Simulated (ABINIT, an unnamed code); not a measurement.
# Do two plane-wave codes agree on CaC2 (C2/m)?, part 2 of 3

Aim: repeat a many-body step on CaC2 (C2/m) in a second program.

ABINIT 10.8.3 and the unnamed code; LDA and many-body steps on it, plane waves. Known limits of the many-body steps: not at the basis limit; coarse k mesh.

So far. Step 3 (Screening, 4×4×2 mesh, 136 bands, screening to 141.5 eV): Local fields lower ε∞ by 19 %. On a Γ-centred mesh this coarse the value itself is usually too large, while a short band sum pulls it down. Step 4 (ABINIT, norm-conserving, Godby-Needs plasmon pole): The gap on the mesh goes from 2.18 eV to 4.17 eV, a correction of +1.99 eV.

## (6) ABINIT, norm-conserving, contour deformation

This step: G0W0 on LDA, plane waves, norm-conserving pseudopotentials.

File run.abi:

```
acell 3*1.0 Angstrom
rprim 
  3.578898933300 -1.915293625000 -0.000000000000
  3.578898933300 1.915293625000 0.000000000000
  -2.164249283300 0.000000000000 7.092929654600
ntypat 2
znucl 20 6
natom 6
typat 1 1 2 2 2 2
xred 
  0.797409330000 0.797409330000 0.753510350000
  0.202590670000 0.202590670000 0.246489650000
  0.079222430000 0.079222430000 0.564307530000
  0.920777570000 0.920777570000 0.435692470000
  0.451857890000 0.451857890000 0.058250210000
  0.548142110000 0.548142110000 0.941749790000
pp_dirpath "pseudos"
pseudos "Ca.upf, C.upf"
ecut 37
ngkpt 4 4 2
nshiftk 1
shiftk 0 0 0
kptopt 1
chksymbreak 0
istwfk *1
occopt 1
irdwfk 1
optdriver 4
nband 136
gwcalctyp 2
ecutsigx 37
symsigma 1
nkptgw 3
kptgw 
  0.5000000000 0.5000000000 0.5000000000
  0.5000000000 0.0000000000 0.5000000000
  0.0000000000 0.0000000000 0.0000000000
bdgw 
  17 20
  17 20
  17 20
ecuteps 5.2
irdscr 1
indata_prefix "in"
outdata_prefix "out"
tmpdata_prefix "tmp"
```

Run with:

```console
OMP_NUM_THREADS=1 mpirun -n 4 abinit run.abi > log
```

Output:

```text
.Version 10.8.3 of ABINIT. v10.8.2 released Aug 2026.

 Symmetries : space group C2/m (# 12); Bravais mC (1-face-center monocl.)
[... echo of the input left out ...]
== DATASET  1 ==================================================================
-   mpi_nproc: 4, omp_nthreads: 1 (-1 if OMP is not activated)

--- !DatasetInfo
iteration_state: {dtset: 1, }
dimensions: {natom: 6, nkpt: 14, mband: 136, nsppol: 1, nspinor: 1, nspden: 1, mpw: 7080, }
cutoff_energies: {ecut:  37.0, pawecutdg:  -1.0, }
electrons: {nelect:   3.60000000E+01, charge:   0.00000000E+00, occopt:   1.00000000E+00, tsmear:   1.00000000E-02, }

 SIGMA: Calculation of the GW corrections

 Based on a program developped by R.W. Godby, V. Olevano, G. Onida, and L. Reining.
 Incorporated in ABINIT by V. Olevano, G.-M. Rignanese, and M. Torrent.
.Using double precision arithmetic ; gwpc =  8

[... cell and pseudopotentials left out ...]
--------------------------------------------------------------------------------

 ==== K-mesh for the wavefunctions ====
 Number of points in the irreducible wedge :    14
[... list of points left out ...]
 Together with  4 symmetry operations and time-reversal symmetry
 yields    32 points in the full Brillouin Zone.

 ==== Q-mesh for screening function ====
 Number of points in the irreducible wedge :    14
[... list of points left out ...]
 Together with  4 symmetry operations and time-reversal symmetry
 yields    32 points in the full Brillouin Zone.

 vcoul_init : cutoff-mode = AUXILIARY_FUNCTION
 q-points for optical limit:   1
     1)      0.000010    0.000020    0.000030
 setmesh: FFT mesh size selected  =    45x   45x   75
          total number of points  =       151875

 Number of electrons calculated from density =   36.0000; Expected =   36.0000
[...]
number of plane-waves for wavefunctions          7077
 number of bands                                   136
 number of q-points in IBZ                          14
 number of frequencies                              24
 number of real frequencies                         16
 number of imag frequencies                          8

 matrix elements of self-energy operator (all in [eV])

 Perturbative Calculation

--- !SelfEnergy_ee
iteration_state: {dtset: 1, }
kpoint     : [   0.500,    0.500,    0.500, ]
spin       : 1
KS_gap     :    4.447
QP_gap     :    6.804
Delta_QP_KS:    2.357
data: !SigmaeeData |
     Band     E0 <VxcDFT>   SigX SigC(E0)      Z dSigC/dE  Sig(E)    E-E0       E
       17   2.125 -14.384 -18.291   3.038   0.741  -0.349 -15.028  -0.645   1.481
       17   0.000   0.000   0.000  -0.000   0.000   0.000  -0.000  -0.000  -0.000
       18   2.227 -14.478 -18.438   3.145   0.738  -0.355 -15.079  -0.601   1.626
[...]
--- !SelfEnergy_ee
iteration_state: {dtset: 1, }
kpoint     : [   0.500,    0.000,    0.500, ]
spin       : 1
KS_gap     :    2.620
QP_gap     :    4.598
Delta_QP_KS:    1.978
data: !SigmaeeData |
     Band     E0 <VxcDFT>   SigX SigC(E0)      Z dSigC/dE  Sig(E)    E-E0       E
[...]
--- !SelfEnergy_ee
iteration_state: {dtset: 1, }
kpoint     : [   0.000,    0.000,    0.000, ]
spin       : 1
KS_gap     :    3.342
QP_gap     :    5.555
Delta_QP_KS:    2.213
data: !SigmaeeData |
     Band     E0 <VxcDFT>   SigX SigC(E0)      Z dSigC/dE  Sig(E)    E-E0       E
[...]
20   6.204 -12.931  -7.276  -3.438   0.780  -0.282 -11.201   1.729   7.933
       20   0.000   0.000   0.000   0.000   0.000   0.000   0.000   0.000   0.000

== END DATASET(S) ==============================================================
================================================================================

 -outvars: echo values of variables after computation  --------
           etotal      0.0000000000E+00
            nband         136
             nkpt          14
          spgroup          12
 [... the other variables as echoed above ...]

 Calculation completed.
```

This step gave:

| Item | Value |
| --- | --- |
| G0W0 gap on the points computed | 4.118 eV |
| starting gap on the mesh | 2.180 eV |
| k of the valence top | 0.5, 0.5, 0.5 |
| k of the conduction bottom | 0.5, 0, 0.5 |
| Z at the valence top | 0.738 |
| Z at the conduction bottom | 0.798 |
| least direct G0W0 gap on the computed points | 4.597 eV |

Against G0W0 in ABINIT (4×4×2 mesh, 136 bands, screening to 141.5 eV, Godby-Needs plasmon pole), the gap moves by −0.053 eV.

## (7) the unnamed code, norm-conserving, Godby-Needs plasmon pole

This step: unnamed code; G0W0 on LDA, plane waves, norm-conserving pseudopotentials.

G0W0 replaces the xc potential by the self-energy, built once from these orbitals. Only a window of levels is corrected, while the sums run over the empty bands that the input names.

File input.yaml:

```yaml
crystal:
  lattice:
    - [3.5788989333, -1.915293625, 0.0]
    - [3.5788989333, 1.915293625, 0.0]
    - [-2.1642492833, 0.0, 7.0929296546]
  atoms:
    - { symbol: Ca, position: [0.79740933, 0.79740933, 0.75351035] }
    - { symbol: Ca, position: [0.20259067, 0.20259067, 0.24648965] }
    - { symbol: C, position: [0.07922243, 0.07922243, 0.56430753] }
    - { symbol: C, position: [0.92077757, 0.92077757, 0.43569247] }
    - { symbol: C, position: [0.45185789, 0.45185789, 0.05825021] }
    - { symbol: C, position: [0.54814211, 0.54814211, 0.94174979] }
kpoints:
  mp_grid: { grid: [4, 4, 2] }
hamiltonian:
  xc: lda
  pseudopotentials: { kind: nc, accuracy: standard }
scf:
  occupations: { method: fixed }
gw:
  n_empty_bands: 118
  ecut_chi: 141.5
  qp_bands: [v2, c2]
  qp_kpoints: [[0.5, 0.5, 0.5], [0.5, 0.0, 0.5], [0.0, 0.0, 0.0]]
  screening: { model: godby_needs }
  pair_densities: pseudo
  plasmon_pole_fit_frequency: 22.5938
basis:
  ecutwfc: 1006.82
```

Run with:

```console
dft run input.yaml --threads 4 --pin off --max-ram 14745MiB --backend cpu --events-out ev --progress --plain --runs-dir out
```

Output:

```text
Warning: basis.ecutwfc = 1006.82 eV is below the records' recommended 1115.666836 eV, and the density's cutoff is lower with it unless basis.ecutrho_ratio is high enough to keep the records' density cutoff: compare with a run at a higher cutoff
Engine: dft, aarch64-unknown-linux-gnu
Pseudopotentials: kind: nc
Pseudopotential: Ca, nc, valence charge 10, recommended cutoff 979.609905 eV (normal), Ca.nc.paw (PseudoDojo's, or run here from an input of PseudoDojo's; its table is named by hamiltonian.pseudopotentials.accuracy)
Pseudopotential: C, nc, valence charge 4, recommended cutoff 1115.666836 eV (normal), C.nc.paw (PseudoDojo's, or run here from an input of PseudoDojo's; its table is named by hamiltonian.pseudopotentials.accuracy)
Functional definition: SPW92
  exchange = slater_x
  correlation = pw_c
Crystal: 6 atoms, lattice volume = 97.239 Å³
Basis set: ecut = 1006.82 eV, 7077 PW (Γ)
Bands: 24, of which v1, the nominal top of the filled ones, is band 18 counted from 1 (17 counted from 0)
Symmetry: 4 space group operations
Space group: C2/m (ITA 12), of the structure as read, at distance tolerance 4.6e-5 Å
k-points: 14 of 32
Non-local potential: Ca, projectors of the file, l = 0: 2, l = 1: 2, l = 2: 2
Non-local potential: C, projectors of the file, l = 0: 2, l = 1: 2
Initial density: superposition of atomic densities (chi_scale 0.1, normalization cell, long waves kept (reshape's long-wave potential 0.01 eV rms))
Initial wavefunctions: pseudopotential atomic-orbital guess
Functional: x = slater, c = lda
SCF iter   1: F=—  HF=-2763.319331 eV  |F-HF|=—  |Δ(HF+E_count)|=         —  Δρ=8.75e-2  dr2=6.44e0  ethr=3.10e-3  ⟨swp⟩=8.7  Hψ=1878  notcnv=0  defer=53
preconditioner: auto → Resta (q_TF=auto, 2.312 Å⁻¹)  ε∞=2.9  [insulator: Δε(μ)=3.154 eV  Ē_g=15.519 eV  n_scr=24 (ndim 8)  ℏωp=21.3 eV  f_vac=0.000  ε∞_Penn≈2.9]
SCF iter   2: F=—  HF=-2761.159302 eV  |F-HF|=—  |Δ(HF+E_count)|=    2.16e0  Δρ=3.73e-2  dr2=9.85e-1  ethr=3.10e-3  ⟨swp⟩=4.9  Hψ=955  notcnv=0  defer=52
SCF iter   3: F=—  HF=-2760.768650 eV  |F-HF|=—  |Δ(HF+E_count)|=   3.91e-1  Δρ=8.56e-3  dr2=6.02e-2  ethr=2.74e-3  ⟨swp⟩=3.6  Hψ=549  notcnv=0  defer=55
SCF iter   4: F=—  HF=-2760.753610 eV  |F-HF|=—  |Δ(HF+E_count)|=   1.50e-2  Δρ=1.49e-3  dr2=2.18e-3  ethr=1.67e-4  ⟨swp⟩=5.0  Hψ=750  notcnv=0  defer=56
SCF iter   5: F=—  HF=-2760.753846 eV  |F-HF|=—  |Δ(HF+E_count)|=   2.36e-4  Δρ=3.11e-4  dr2=1.08e-4  ethr=6.06e-6  ⟨swp⟩=3.6  Hψ=502  notcnv=0  defer=56
SCF iter   6: F=—  HF=-2760.753870 eV  |F-HF|=—  |Δ(HF+E_count)|=   2.34e-5  Δρ=9.32e-5  dr2=8.05e-6  ethr=2.99e-7  ⟨swp⟩=3.2  Hψ=633  notcnv=0  defer=56
SCF iter   7: F=—  HF=-2760.753869 eV  |F-HF|=—  |Δ(HF+E_count)|=   9.65e-7  Δρ=2.40e-5  dr2=6.09e-7  ethr=2.24e-8  ⟨swp⟩=3.0  Hψ=670  notcnv=0  defer=55
SCF iter   8: F=-2760.753869 eV  HF=-2760.753869 eV  |F-HF|=3.78e-9  |Δ(HF+E_count)|=   3.47e-8  Δρ=6.52e-6  dr2=3.24e-8  ethr=2.78e-10  ⟨swp⟩=21.5  Hψ=3295  notcnv=0
SCF 1 converged in 8 iterations: F = -2760.753869 eV  dr2 = 3.24e-8
NSCF: frozen V_eff on 14 k-points
G₀W₀ screening: q 1/14
[... further progress lines ...]
NSCF: frozen V_eff on 1 k-points
NSCF: frozen V_eff on 1 k-points
[...]
SCF converged after 8 iterations
Free energy (F): -2760.753869 eV
Harris-Foulkes:  -2760.753869 eV  (|F-HF|=3.78e-9)
Internal energy: -2760.753869 eV  (E = F + TS)
E sigma→0 (E₀):  -2760.753869 eV
Fermi energy:    3.987630 eV
--- Per-component energies (eV) ---
  E_band       = -312.087152
  E_kinetic    = 1154.826161
  E_local      = -2151.016311  (includes V_loc(G=0)·N_el)
  E_nonlocal   = 147.019450
  E_hartree    = 580.871445
  E_xc         = -622.030127
  E_vxc        = -624.659121  (∫ρ·V_xc dr)
  E_ewald      = -1870.424487
  E_smearing   = -0.000000  (= −TS)
  E_closure    = -0.000000  (closes the sum)
  Σ components = -2760.753869   (vs F -2760.753869, Δ=0.00e0)
--- Band table (eV; the first three rows and the last of 14) ---
  k-point 0: bands = [... 14 lower, 3.1704, 3.2846, 3.5677, 3.7187, 7.0594, 7.9634, 8.8600, 8.8736, ... 2 higher]
  k-point 1: bands = [... 14 lower, 3.1306, 3.4297, 3.7488, 3.7750, 7.5987, 7.9277, 8.7158, 8.7623, ... 2 higher]
  k-point 2: bands = [... 14 lower, 2.9706, 3.0958, 3.5377, 3.7254, 7.2795, 8.0447, 8.8260, 8.9313, ... 2 higher]
  k-point 13: bands = [... 14 lower, 2.8452, 3.1465, 3.8853, 3.9876, 8.4339, 8.9085, 9.4681, 10.1849, ... 2 higher]
--- G₀W₀: ω_p = 22.5938 eV, 32 q-points, 118 empty bands' worth ---
  eigenvalues of the whole cell's RPA ε∞ on this k-mesh (on a slab, of 1 + 4πα/V) = 3.5130, 3.9209, 4.0883; static W/v taken at q = 0 is 0.260800
  GN-PPA: 1767368/4434535 pairs with Re ω̃² < 0 across q-mesh
    ik  band        ε_KS         Σx   Σc(E_QP)       V_xc       Z   E_QP_lin       E_QP  E_QP is
     0    17      3.5677   -18.0954     3.4077   -13.9451  0.7719     2.8201     2.8251  root
     0    18      3.7187   -16.8201     2.1183   -13.9325  0.7777     2.9453     2.9494  root
     0    19      7.0594    -6.5793    -3.7490   -11.8531  0.8106     8.5981     8.5841  root
     0    20      7.9634    -7.2769    -3.9470   -12.9309  0.8052     9.6895     9.6705  root
     5    17      3.4262   -18.3394     3.5308   -13.9922  0.7716     2.6036     2.6098  root
     5    18      3.5482   -18.4593     3.5743   -14.1168  0.7700     2.7746     2.7800  root
     5    19      6.1673    -6.1085    -3.4722   -10.8700  0.8169     7.4657     7.4566  root
     5    20      8.3065    -7.0012    -3.8986   -12.3690  0.8013     9.7901     9.7757  root
    13    17      3.8853   -18.4577     3.3169   -14.3837  0.7721     3.1235     3.1283  root
    13    18      3.9876   -18.6040     3.4137   -14.4780  0.7709     3.2714     3.2753  root
    13    19      8.4339    -5.6402    -4.3842   -11.7350  0.8220    10.1647    10.1445  root
    13    20      8.9085    -5.7179    -4.2644   -11.5091  0.8216    10.4538    10.4353  root
```

Run time: 34 s. Hardware: 4 threads; peak memory 0.84 GiB; 2.2 min of CPU time.

Numbers from this step:

- G0W0 gap on the points computed: 4.181 eV
- starting gap on the mesh: 2.180 eV
- Z at the valence top: 0.7709
- Z at the conduction bottom: 0.8169
- k of the valence top: -0.5, -0.5, -0.5
- k of the conduction bottom: 0, -0.5, -0.5
- gap by the linearised equation: 4.194 eV

Against G0W0 in ABINIT (4×4×2 mesh, 136 bands, screening to 141.5 eV, Godby-Needs plasmon pole), the gap moves by +0.010 eV.

(Part 2 of 3 ends here.)

[Paths, hosts, dates, memory and timing lines, banners, echoed tables and standing remarks are left out of the program output.]

[Logs are printed without paths, hosts, clocks, repeated set-up lines and the standing remarks that a program may print on its own settings, such as how far it seeks lower states.]

[Runs of the session that timed out or met a known fault of the program may be left out.]

[Hosts, paths, dates, database ids (printed as entryN), source tags and the programs' standing remarks are cut or masked in the printed files.]

[G0W0 gaps are taken among the corrected bands and points alone; a level outside them can change the order at an edge.]

[Where the unnamed code stands beside ABINIT at settings called matched, ABINIT's density can come from a denser mesh and the files from another edition; pairs whose starting gaps differed by over 0.03 eV were left out, so agreement reads better than it is.]
